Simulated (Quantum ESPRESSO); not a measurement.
# Angle-resolved view of bilayer P, part 8 of 11

Wanted: the bands by layer, the work function or ionisation potential, and valence spectra of bilayer P.

Quantum ESPRESSO 7.5; DFT, PBE, plane waves, ultrasoft GBRV pseudopotentials, scalar-relativistic.

So far. Step 2 (The crystal that the slab is cut from: self-consistent …): The run ends at a pressure of 2.06 GPa, with forces up to 0.11 eV/Å. Step 4 (Projected DOS and spectra): The DOS rests on a finite mesh, so a small value at the Fermi level is uncertain. At the Fermi level the DOS is 0.17 states/eV a cell, a small value.

## (9) Bands by layer (continued)

A(k,E), top over k along the path and E. Zero: valence-band maximum.

Values in eV⁻¹, 12 rows by 16 columns, each cell a mean:
```
0.8 1.1 0.8 0.8 1.1 0.3 1.2 0.8 0.7 1.3 1.5 1.2 1.0 1.2 1.8 0.8
1.2 1.5 1.1 0.6 0.5 0.8 1.1 1.2 0.8 0.9 0.4 0.4 0.2 0.1 0.1 1.2
0.0 0.1 0.5 0.9 0.6 0.7 0.8 1.3 1.5 0.4 0.0 0.0 0.0 0.0 0.0 0.0
0.1 0.3 0.2 0.4 0.4 0.2 0.1 0.0 0.0 0.0 0.0 0.0 0.0 0.0 0.0 0.0
0.8 0.5 0.6 0.4 0.4 0.6 0.4 0.0 0.0 0.1 0.1 0.1 0.1 0.2 1.2 1.4
0.6 0.6 1.1 0.8 0.4 0.5 0.8 0.8 0.9 1.3 1.2 1.2 1.1 1.0 0.3 0.1
1.8 1.1 0.2 0.5 0.9 0.5 0.8 1.5 1.1 0.1 0.0 0.0 0.3 0.7 0.7 1.5
0.8 1.3 0.9 0.6 0.1 0.5 0.8 0.6 0.9 0.8 0.0 0.0 0.7 0.8 0.9 1.1
0.4 0.4 1.0 1.0 1.2 0.7 0.3 0.3 0.1 0.7 0.8 0.6 0.7 0.1 0.8 0.3
0.0 0.2 0.3 0.7 1.0 1.4 1.4 1.3 1.6 1.4 1.8 1.8 0.1 0.6 0.5 0.0
0.0 0.0 0.3 0.7 0.6 0.7 0.1 0.0 0.0 0.1 0.2 0.3 1.3 0.9 0.0 0.0
0.0 0.3 0.4 0.0 0.0 0.1 0.3 0.0 0.0 0.0 0.0 0.0 0.0 0.0 0.0 0.0
```
Columns: k along the path (Å⁻¹) from 0 to 3.33; rows upwards: E (eV) from -7.57 to 2.75.

A(k,E), middle over k along the path and E. Zero: valence-band maximum.

Ten even steps from '0' (0.0 eV⁻¹) to '9' (3.7 eV⁻¹), each cell a mean:
```
454310151012341036410031023354
001233214003330040267633334730
754520020212513501300000000047
023233321221156214100000000000
000012211132244661000000000000
000000221001100000000000000000
000001011100000000000000000000
023211211220000000000000000000
300331000013000000000000002655
101131000111210013335443333001
021335532112243454432242230000
255211252101223310000001101100
932000003222337700000000132249
044410000122231161000001331040
301233320001200005200014212554
010123223121000001520031000300
002124555300124520034520003000
000000112453431145449710012000
000000111332000000242232250000
000002211120000000000024500000
000020000001000000000000000000
000200000001000000000000000000
```
Columns: k along the path (Å⁻¹) from 0 to 3.33; rows upwards: E (eV) from -7.57 to 2.75.

Peaks of A(k,E) at the labelled points: for each region the eleven nearest the zero at most, each over 6 % of that point's highest, and the highest may be left out; weight and spread sum the levels within three half widths or 0.3 eV, so near peaks share levels. Peaks of the spectral function, the first 40 of 84 rows:

| point | weight on | E (eV) | A (1/eV) | weight near the peak | rms spread of levels (eV) |
| --- | --- | --- | --- | --- | --- |
| X | total | -4.13 | 12.81 | 2 | 0 |
| X | total | -3.03 | 34.67 | 6 | 0.015 |
| X | total | -1.45 | 12.95 | 4 | 0.111 |
| X | total | -1.21 | 12.92 | 4 | 0.111 |
| X | total | 1.59 | 23.43 | 4 | 0.015 |
| X | top | -4.13 | 3.898 | 0.608 | 0 |
| X | top | -3.03 | 11.51 | 1.959 | 0.015 |
| X | top | -1.45 | 4.78 | 1.399 | 0.111 |
| X | top | -1.21 | 4.264 | 1.399 | 0.111 |
| X | top | 1.59 | 7.083 | 1.2 | 0.014 |
| X | middle | -4.13 | 5.012 | 0.783 | 0 |
| X | middle | -3.05 | 11.83 | 2.083 | 0.016 |
| X | middle | -1.45 | 3.384 | 1.202 | 0.11 |
| X | middle | -1.21 | 4.394 | 1.202 | 0.11 |
| X | middle | 1.57 | 9.562 | 1.6 | 0.012 |
| Γ | total | -2.33 | 7.395 | 4 | 0.189 |
| Γ | total | -2.19 | 8.149 | 3 | 0.106 |
| Γ | total | -2.09 | 7.944 | 3 | 0.106 |
| Γ | total | -0.81 | 6.243 | 1 | 0 |
| Γ | total | 0.01 | 6.62 | 2 | 0.126 |
| Γ | total | 0.25 | 6.668 | 2 | 0.126 |
| Γ | total | 0.85 | 8.485 | 2 | 0.041 |
| Γ | total | 0.91 | 8.464 | 3 | 0.13 |
| Γ | total | 1.15 | 6.892 | 2 | 0.113 |
| Γ | total | 2.15 | 6.853 | 2 | 0.086 |
| Γ | total | 2.31 | 6.949 | 2 | 0.086 |
| Γ | top | -2.33 | 2.224 | 1.172 | 0.19 |
| Γ | top | -2.19 | 2.315 | 0.854 | 0.106 |
| Γ | top | -2.09 | 2.158 | 0.854 | 0.106 |
| Γ | top | -0.81 | 2.045 | 0.328 | 0 |
| Γ | top | 0.01 | 2.093 | 0.636 | 0.126 |
| Γ | top | 0.25 | 2.13 | 0.636 | 0.126 |
| Γ | top | 0.85 | 2.678 | 0.609 | 0.041 |
| Γ | top | 0.91 | 2.528 | 0.969 | 0.134 |
| Γ | top | 1.15 | 2.449 | 0.645 | 0.112 |
| Γ | top | 2.15 | 2.305 | 0.626 | 0.086 |
| Γ | top | 2.31 | 2.018 | 0.626 | 0.086 |
| Γ | middle | -2.33 | 2.947 | 1.655 | 0.185 |
| Γ | middle | -2.17 | 3.532 | 1.292 | 0.105 |
| Γ | middle | -2.09 | 3.627 | 1.292 | 0.105 |

States with weight above 0.08 nearest the zero at X of the zone, within the window kept, -7.7 to 2.8 eV (levels that the program groups as degenerate share a row):

| E (eV) | weight, total | weight, top | weight, middle |
| --- | --- | --- | --- |
| -4.13 | 2.00 | 0.61 | 0.78 |
| -3.06 | 2.00 | 0.54 | 0.93 |
| -3.04 | 2.00 | 0.74 | 0.52 |
| -3.03 | 2.00 | 0.68 | 0.64 |
| -1.45 | 2.00 | 0.74 | 0.51 |
| -1.22 | 2.00 | 0.66 | 0.69 |
| 1.57 | 2.00 | 0.36 | 1.29 |
| 1.60 | 2.00 | 0.84 | 0.31 |

States with weight above 0.08 nearest the zero at Γ of the zone, within the window kept, -7.7 to 2.8 eV (levels that the program groups as degenerate share a row):

| E (eV) | weight, total | weight, top | weight, middle |
| --- | --- | --- | --- |
| -2.19 | 1.00 | 0.28 | 0.43 |
| -2.08 | 1.00 | 0.27 | 0.47 |
| -0.82 | 1.00 | 0.33 | 0.34 |
| 0.00 | 1.00 | 0.32 | 0.37 |
| 0.25 | 1.00 | 0.32 | 0.36 |
| 0.84 | 1.00 | 0.32 | 0.35 |
| 0.92 | 1.00 | 0.28 | 0.43 |
| 1.15 | 1.00 | 0.36 | 0.28 |
| 2.14 | 1.00 | 0.34 | 0.32 |
| 2.31 | 1.00 | 0.29 | 0.43 |

States with weight above 0.08 nearest the zero at Y of the zone, within the window kept, -7.7 to 2.8 eV (levels that the program groups as degenerate share a row):

| E (eV) | weight, total | weight, top | weight, middle |
| --- | --- | --- | --- |
| -5.22 | 2.00 | 0.73 | 0.54 |
| -5.11 | 2.00 | 0.67 | 0.65 |
| -3.19 | 2.00 | 0.50 | 1.01 |
| -3.16 | 2.00 | 0.69 | 0.63 |
| -2.66 | 2.00 | 0.78 | 0.45 |
| -2.31 | 2.00 | 0.58 | 0.83 |
| 0.89 | 4.00 | 1.25 | 1.50 |
| 1.37 | 2.00 | 0.49 | 1.01 |
| 1.47 | 2.00 | 0.76 | 0.48 |

States with weight above 0.08 nearest the zero at S of the zone, within the window kept, -7.7 to 2.8 eV (levels that the program groups as degenerate share a row):

| E (eV) | weight, total | weight, top | weight, middle |
| --- | --- | --- | --- |
| -5.63 | 4.00 | 1.18 | 1.64 |
| -5.22 | 4.00 | 1.35 | 1.30 |
| -1.87 | 4.00 | 1.21 | 1.57 |
| 2.02 | 4.00 | 1.34 | 1.33 |

## (10) Before relaxation: self-consistent run

The unrelaxed cell shows how much of the result comes from relaxation.

The input, scf.in:

```
&control
  calculation = 'scf'
  prefix = 'pes'
  outdir = './tmp'
  pseudo_dir = './pp'
  tprnfor = .true.
/
&system
  ibrav = 0
  nat = 8
  ntyp = 1
  ecutwfc = 40.0
  ecutrho = 200.0
  occupations = 'smearing'
  nbnd = 30
  smearing = 'fd'
  degauss = 0.00147
/
&electrons
  conv_thr = 8e-09
  mixing_beta = 0.3
  electron_maxstep = 120
  mixing_mode = 'local-TF'
/
ATOMIC_SPECIES
P 30.9738 p_pbe_v1.5.uspp.F.UPF
CELL_PARAMETERS angstrom
 4.379300000 0.000000000 0.000000000
 0.000000000 3.316400000 0.000000000
 0.000000000 0.000000000 22.372768160
ATOMIC_POSITIONS crystal
P 0.419320000 0.500000000 0.664771031
P 0.080680000 0.000000000 0.664771031
P 0.919320000 0.000000000 0.569531669
P 0.580680000 0.500000000 0.569531669
P 0.419320000 0.000000000 0.430468331
P 0.080680000 0.500000000 0.430468331
P 0.919320000 0.500000000 0.335228969
P 0.580680000 0.000000000 0.335228969
K_POINTS automatic
6 8 1 0 0 0
```

Launch:

```
$ OMP_NUM_THREADS=1 mpirun -n 8 pw.x -nk 4 -in scf.in > scf.out
```

The program printed:

```text
[banner, memory and clock lines left out]
Program PWSCF v.7.5 starts

          URL

     Message from routine setup:
     using ibrav=0 with symmetry is DISCOURAGED, use correct ibrav instead

     bravais-lattice index     =            0
     lattice parameter (alat)  =       8.2757  a.u.
     unit-cell volume          =    2192.7440 (a.u.)^3
     number of atoms/cell      =            8
     number of atomic types    =            1
     number of electrons       =        40.00
     number of Kohn-Sham states=           30
     kinetic-energy cutoff     =      40.0000  Ry
     charge density cutoff     =     200.0000  Ry
     scf convergence threshold =      8.0E-09
     mixing beta               =       0.3000
     number of iterations used =            8  local-TF  mixing
     Exchange-correlation=  SLA  PW   PBX  PBC
                           (   1   4   3   4   0   0   0)

     celldm(1)=   8.275678  celldm(2)=   0.000000  celldm(3)=   0.000000
     celldm(4)=   0.000000  celldm(5)=   0.000000  celldm(6)=   0.000000

     crystal axes: (cart. coord. in units of alat)
               a(1) = (   1.000000   0.000000   0.000000 )
               a(2) = (   0.000000   0.757290   0.000000 )
               a(3) = (   0.000000   0.000000   5.108754 )

     reciprocal axes: (cart. coord. in units 2 pi/alat)
               b(1) = (  1.000000  0.000000  0.000000 )
               b(2) = (  0.000000  1.320498  0.000000 )
               b(3) = (  0.000000  0.000000  0.195742 )

     PseudoPot. # 1 for P  read from file:
     ./pp/p_pbe_v1.5.uspp.F.UPF
     Pseudo is Ultrasoft + core correction, Zval =  5.0
     Generated by new atomic code, or converted to UPF format
     Using radial grid of  903 points,  6 beta functions with:
                l(1) =   0
                l(2) =   0
                l(3) =   1
                l(4) =   1
                l(5) =   2
                l(6) =   2
     Q(r) pseudized with  8 coefficients,  rinner =    1.300   1.300   1.300
                                                       1.300   1.300

     atomic species   valence    mass     pseudopotential
     P                 5.00    30.97380     P ( 1.00)

      8 Sym. Ops., with inversion, found ( 6 have fractional translation)

   Cartesian axes

     site n.     atom                  positions (alat units)
         1        P      tau(   1) = (   0.4193200   0.3786450   3.3961519  )
         2        P      tau(   2) = (   0.0806800   0.0000000   3.3961519  )
         3        P      tau(   3) = (   0.9193200   0.0000000   2.9095974  )
         4        P      tau(   4) = (   0.5806800   0.3786450   2.9095974  )
         5        P      tau(   5) = (   0.4193200   0.0000000   2.1991570  )
         6        P      tau(   6) = (   0.0806800   0.3786450   2.1991570  )
         7        P      tau(   7) = (   0.9193200   0.3786450   1.7126025  )
         8        P      tau(   8) = (   0.5806800   0.0000000   1.7126025  )

     number of k points=    20  Fermi-Dirac smearing, width (Ry)=  0.0015
                       cart. coord. in units 2pi/alat
        k(    1) = (   0.0000000   0.0000000   0.0000000), wk =   0.0416667
        k(    2) = (   0.0000000   0.1650623   0.0000000), wk =   0.0833333
        k(    3) = (   0.0000000   0.3301245   0.0000000), wk =   0.0833333
        k(    4) = (   0.0000000   0.4951868   0.0000000), wk =   0.0833333
        k(    5) = (   0.0000000  -0.6602491   0.0000000), wk =   0.0416667
        k(    6) = (   0.1666667   0.0000000   0.0000000), wk =   0.0833333
        k(    7) = (   0.1666667   0.1650623   0.0000000), wk =   0.1666667
        k(    8) = (   0.1666667   0.3301245   0.0000000), wk =   0.1666667
        k(    9) = (   0.1666667   0.4951868   0.0000000), wk =   0.1666667
        k(   10) = (   0.1666667  -0.6602491   0.0000000), wk =   0.0833333
        k(   11) = (   0.3333333   0.0000000   0.0000000), wk =   0.0833333
        k(   12) = (   0.3333333   0.1650623   0.0000000), wk =   0.1666667
        k(   13) = (   0.3333333   0.3301245   0.0000000), wk =   0.1666667
        k(   14) = (   0.3333333   0.4951868   0.0000000), wk =   0.1666667
        k(   15) = (   0.3333333  -0.6602491   0.0000000), wk =   0.0833333
        k(   16) = (  -0.5000000   0.0000000   0.0000000), wk =   0.0416667
        k(   17) = (  -0.5000000   0.1650623   0.0000000), wk =   0.0833333
        k(   18) = (  -0.5000000   0.3301245   0.0000000), wk =   0.0833333
        k(   19) = (  -0.5000000   0.4951868   0.0000000), wk =   0.0833333
        k(   20) = (  -0.5000000  -0.6602491   0.0000000), wk =   0.0416667

     Dense  grid:   104675 G-vectors     FFT dimensions: (  40,  30, 192)

     Smooth grid:    75031 G-vectors     FFT dimensions: (  36,  30, 180)

     Initial potential from superposition of free atoms

     starting charge      39.9987, renormalised to      40.0000

     negative rho (up, down):  1.140E-04 0.000E+00
     Starting wfcs are   32 randomized atomic wfcs

     per-process dynamical memory:    49.0 Mb

     Self-consistent Calculation

     iteration #  1     ecut=    40.00 Ry     beta= 0.30
     Davidson diagonalization with overlap
     ethr =  1.00E-02,  avg # of iterations =  3.4

     Threshold (ethr) on eigenvalues was too large:
     Diagonalizing with lowered threshold

     Davidson diagonalization with overlap
     ethr =  2.87E-04,  avg # of iterations =  3.6

     negative rho (up, down):  3.486E-06 0.000E+00

     total energy              =    -124.14099581 Ry
     estimated scf accuracy    <       0.11867109 Ry

     iteration #  2     ecut=    40.00 Ry     beta= 0.30
     Davidson diagonalization with overlap
     ethr =  2.97E-04,  avg # of iterations =  1.0

     total energy              =    -124.12511199 Ry
     estimated scf accuracy    <       0.07489510 Ry

     iteration #  3     ecut=    40.00 Ry     beta= 0.30
     Davidson diagonalization with overlap
     ethr =  1.87E-04,  avg # of iterations =  1.0

     total energy              =    -124.12805245 Ry
     estimated scf accuracy    <       0.00314104 Ry

     iteration #  4     ecut=    40.00 Ry     beta= 0.30
     Davidson diagonalization with overlap
     ethr =  7.85E-06,  avg # of iterations =  8.6

     total energy              =    -124.12810212 Ry
     estimated scf accuracy    <       0.00223683 Ry

     iteration #  5     ecut=    40.00 Ry     beta= 0.30
     Davidson diagonalization with overlap
     ethr =  5.59E-06,  avg # of iterations =  2.2

     total energy              =    -124.12805533 Ry
     estimated scf accuracy    <       0.00084830 Ry

[...]
negative rho (up, down):  9.037E-05 0.000E+00

     total energy              =    -124.12834646 Ry
     estimated scf accuracy    <       0.00007196 Ry

     iteration #  9     ecut=    40.00 Ry     beta= 0.30
     Davidson diagonalization with overlap
     ethr =  1.80E-07,  avg # of iterations =  3.4

     negative rho (up, down):  5.555E-04 0.000E+00

     total energy              =    -124.12838914 Ry
     estimated scf accuracy    <       0.00001378 Ry

     iteration # 10     ecut=    40.00 Ry     beta= 0.30
     Davidson diagonalization with overlap
     ethr =  3.45E-08,  avg # of iterations =  4.2

     negative rho (up, down):  2.500E-04 0.000E+00

     total energy              =    -124.12840135 Ry
     estimated scf accuracy    <       0.00000376 Ry

     iteration # 11     ecut=    40.00 Ry     beta= 0.30
     Davidson diagonalization with overlap
     ethr =  9.41E-09,  avg # of iterations =  3.3

     negative rho (up, down):  2.934E-04 0.000E+00

     total energy              =    -124.12840185 Ry
     estimated scf accuracy    <       0.00000023 Ry

     iteration # 12     ecut=    40.00 Ry     beta= 0.30
     Davidson diagonalization with overlap
     ethr =  5.87E-10,  avg # of iterations =  4.5

     negative rho (up, down):  3.055E-04 0.000E+00

     total energy              =    -124.12840223 Ry
     estimated scf accuracy    <       0.00000008 Ry

     iteration # 13     ecut=    40.00 Ry     beta= 0.30
     Davidson diagonalization with overlap
     ethr =  1.92E-10,  avg # of iterations =  2.5

     negative rho (up, down):  3.146E-04 0.000E+00

     total energy              =    -124.12840224 Ry
     estimated scf accuracy    <       0.00000003 Ry

     iteration # 14     ecut=    40.00 Ry     beta= 0.30
     Davidson diagonalization with overlap
     ethr =  7.98E-11,  avg # of iterations =  2.5

     negative rho (up, down):  3.148E-04 0.000E+00

     End of self-consistent calculation

          k = 0.0000 0.0000 0.0000 (  9433 PWs)   bands (ev):

   -14.5637 -14.4448 -11.9893 -11.7079  -8.3022  -8.2352  -5.4780  -4.9216
    -4.1513  -4.0151  -3.7774  -3.6071  -2.9496  -2.8572  -1.4720  -1.2464
    -1.0978  -0.9605   0.2915   1.1039   1.3769   1.9493   2.0134   2.2396
     3.2361   3.4019   4.0932   4.1920   4.9888   5.0691

          k = 0.0000 0.1651 0.0000 (  9377 PWs)   bands (ev):

   -14.3785 -14.2605 -11.7967 -11.5162  -8.4382  -8.3928  -5.3227  -4.7790
    -4.2267  -4.0470  -3.9862  -3.7136  -3.6586  -3.6211  -1.9530  -1.8858
    -1.3805  -0.8625   0.3203   0.9341   1.5418   2.0897   3.1589   3.3178
     3.4118   3.5947   4.4497   4.5341   5.1892   5.2720

          k = 0.0000 0.3301 0.0000 (  9397 PWs)   bands (ev):

   -13.8280 -13.7131 -11.2214 -10.9438  -9.0851  -9.0678  -5.5443  -5.3930
    -4.8848  -4.5429  -4.5245  -4.3906  -3.5093  -3.1775  -2.4130  -2.0459
    -1.2529  -0.7478   0.0727   0.2446   1.7310   1.8374   2.2485   2.7247
     3.7426   3.9984   4.1156   4.5209   5.0634   5.4316

          k = 0.0000 0.4952 0.0000 (  9364 PWs)   bands (ev):

   -12.9313 -12.8225 -10.3516 -10.2805 -10.2721 -10.0002  -7.3497  -7.1131
    -4.5004  -4.4944  -4.3120  -3.9569  -2.8028  -2.5549  -2.1263  -1.8245
    -1.4909  -1.1083  -0.7951  -0.5650   1.6185   1.6869   2.3370   2.5548
     2.6464   2.6949   3.3890   3.4933   3.7215   3.9501

          k = 0.0000-0.6602 0.0000 (  9356 PWs)   bands (ev):

   -11.7341 -11.7341 -11.6373 -11.6373  -8.9675  -8.9675  -8.7065  -8.7065
    -4.1280  -4.1280  -4.0210  -4.0210  -2.0929  -2.0929  -2.0518  -2.0518
    -1.5512  -1.5512  -1.2002  -1.2002   1.9940   1.9940   2.0047   2.0047
     2.5014   2.5014   2.5832   2.5832   4.1903   4.1903

          k = 0.1667 0.0000 0.0000 (  9397 PWs)   bands (ev):

   -14.4063 -14.2916 -12.0989 -11.8979  -8.5178  -8.4452  -5.8332  -5.7495
[...]
2.9778   3.0602   3.8979   3.9227   5.2774   5.3209

          k = 0.1667 0.1651 0.0000 (  9396 PWs)   bands (ev):

[...]
3.5706   3.6624   4.3924   4.4699   4.8769   5.1507

          k = 0.1667 0.3301 0.0000 (  9358 PWs)   bands (ev):

[...]
3.3976   3.4989   4.5913   4.7619   5.4930   5.6018

          k = 0.1667 0.4952 0.0000 (  9356 PWs)   bands (ev):

[...]
3.1098   3.2313   3.2896   3.5235   4.9613   5.0906

          k = 0.1667-0.6602 0.0000 (  9360 PWs)   bands (ev):

[...]
3.5996   3.5997   3.7430   3.7430   4.2625   4.2629

          k = 0.3333 0.0000 0.0000 (  9360 PWs)   bands (ev):

[...]
3.2329   3.6526   3.7556   3.9431   4.7222   4.9695

          k = 0.3333 0.1651 0.0000 (  9352 PWs)   bands (ev):

[...]
3.7163   3.9024   3.9311   4.1580   4.4379   4.5415

          k = 0.3333 0.3301 0.0000 (  9360 PWs)   bands (ev):

[...]
4.0255   4.1159   4.7338   5.2563   5.7169   5.8131

          k = 0.3333 0.4952 0.0000 (  9353 PWs)   bands (ev):

[...]
3.9834   4.1952   4.3997   4.5981   5.1753   5.5326

          k = 0.3333-0.6602 0.0000 (  9386 PWs)   bands (ev):

[...]
3.7214   3.7214   4.1072   4.1072   5.7127   5.7128

          k =-0.5000 0.0000 0.0000 (  9352 PWs)   bands (ev):

[...]
3.9062   3.9062   4.0480   4.0480   4.1175   4.1175

          k =-0.5000 0.1651 0.0000 (  9356 PWs)   bands (ev):

[...]
3.6965   3.6965   4.4346   4.4346   4.7856   4.7856

          k =-0.5000 0.3301 0.0000 (  9330 PWs)   bands (ev):

[...]
-4.9805  -4.9805  -4.7695  -4.7695  -2.6629  -2.6629  -1.9469  -1.9469
    -1.0514  -1.0514  -0.5195  -0.5195   3.2884   3.2884   3.7761   3.7761
     4.2652   4.2652   4.7724   4.7724   6.0525   6.0526

          k =-0.5000 0.4952 0.0000 (  9376 PWs)   bands (ev):

   -11.8042 -11.8042 -11.7470 -11.7470  -8.5459  -8.5459  -8.4383  -8.4383
    -5.3368  -5.3368  -4.9769  -4.9769  -3.3091  -3.3091  -2.9113  -2.9113
    -1.2480  -1.2480  -0.5832  -0.5832   3.1348   3.1348   3.8863   3.8863
     4.5316   4.5316   4.5601   4.5601   6.0713   6.0713

          k =-0.5000-0.6602 0.0000 (  9372 PWs)   bands (ev):

   -11.2325 -11.2325 -11.2325 -11.2325  -9.1586  -9.1586  -9.1586  -9.1586
    -4.5200  -4.5200  -4.5200  -4.5200  -4.1210  -4.1210  -4.1210  -4.1210
    -0.7515  -0.7515  -0.7515  -0.7515   3.1293   3.1293   3.1293   3.1293
     5.1291   5.1291   5.1291   5.1291   6.2452   6.2452

     the Fermi energy is     1.2404 ev

!    total energy              =    -124.12840224 Ry
     estimated scf accuracy    <          3.2E-09 Ry
     smearing contrib. (-TS)   =      -0.00000104 Ry
     internal energy E=F+TS    =    -124.12840120 Ry

     The total energy is F=E-TS. E is the sum of the following terms:
     one-electron contribution =    -821.77966521 Ry
     hartree contribution      =     421.19941283 Ry
     xc contribution           =     -47.27617950 Ry
     ewald contribution        =     323.72803068 Ry

     convergence has been achieved in  14 iterations

     negative rho (up, down):  3.148E-04 0.000E+00

     Forces acting on atoms (cartesian axes, Ry/au):

     atom    1 type  1   force =    -0.00012855    0.00000000    0.00406416
     atom    2 type  1   force =     0.00012855    0.00000000    0.00406416
     atom    3 type  1   force =     0.00208087    0.00000000   -0.00125379
     atom    4 type  1   force =    -0.00208087    0.00000000   -0.00125379
     atom    5 type  1   force =     0.00208087    0.00000000    0.00125379
     atom    6 type  1   force =    -0.00208087    0.00000000    0.00125379
     atom    7 type  1   force =    -0.00012855    0.00000000   -0.00406416
     atom    8 type  1   force =     0.00012855    0.00000000   -0.00406416

     Total force =     0.009473     Total SCF correction =     0.000154

     XML data file, charge density, pseudopotentials, collected wavefunctions

                                        0.00s GPU  (     375 calls)
```

Wall time 54 s (8 MPI ranks of Arm Neoverse N1, shared host).

Numbers from this step:

```
free energy       : -1688.8529 eV
Fermi energy      : 1.240 eV
gap on the k-mesh : 0.2731 eV
```

(Continued in part 9 of 11.)

[Logs are printed without paths, hosts, clocks, repeated set-up lines and the standing remarks that a program may print on its own settings, such as how far it seeks lower states.]

[Hosts, paths, dates, database ids (printed as entryN), source tags and the programs' standing remarks are cut or masked in the printed files.]

[Maps of the electrostatic potential energy from the unnamed code leave out the sawtooth potential of an applied field or a dipole correction, so their vacuum need not be flat; work functions include it.]
